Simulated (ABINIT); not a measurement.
Planning a run of ABINIT 10.8.3 on CaS (Oldhamite). The input:

```
acell 3*1.0 Angstrom
rprim 
  -0.000000000000 2.843000000000 2.843000000000
  2.843000000000 -0.000000000000 2.843000000000
  2.843000000000 2.843000000000 -0.000000000000
ntypat 2
znucl 20 16
natom 2
typat 1 2
xred 
  0.000000000000 0.000000000000 0.000000000000
  0.500000000000 0.500000000000 0.500000000000
pp_dirpath "pseudos"
pseudos "Ca.upf, S.upf"
ecut 28
ngkpt 6 6 6
nshiftk 1
shiftk 0 0 0
kptopt 1
chksymbreak 0
istwfk *1
occopt 1
irdwfk 1
optdriver 3
nband 132
ecuteps 6.6
inclvkb 2
awtr 1
symchi 1
indata_prefix "in"
outdata_prefix "out"
tmpdata_prefix "tmp"
```

The database entry behind the starting cell differs from later determinations by our own check (0.1 to 0.3 % short, probably kX units), so it need not match the best structure at ambient conditions.

```sh
OMP_NUM_THREADS=1 mpirun -n 4 abinit run.abi > log
```

Question: How long will it take on 4 MPI ranks of Arm Neoverse V1, shared host, and how much memory?

It took 3 min; on shared hardware allow 89 s to 6 min. Peak host memory was 1.2 GiB.

[Paths, hosts, dates, memory and timing lines, banners, echoed tables and standing remarks are left out of the program output.]

[Logs are printed without paths, hosts, clocks, repeated set-up lines and the standing remarks that a program may print on its own settings, such as how far it seeks lower states.]

[Runs of the session that timed out or met a known fault of the program may be left out.]

[Hosts, paths, dates, database ids (printed as entryN), source tags and the programs' standing remarks are cut or masked in the printed files.]

[G0W0 gaps are taken among the corrected bands and points alone; a level outside them can change the order at an edge.]

[Where the unnamed code stands beside ABINIT at settings called matched, ABINIT's density can come from a denser mesh and the files from another edition; pairs whose starting gaps differed by over 0.03 eV were left out, so agreement reads better than it is.]
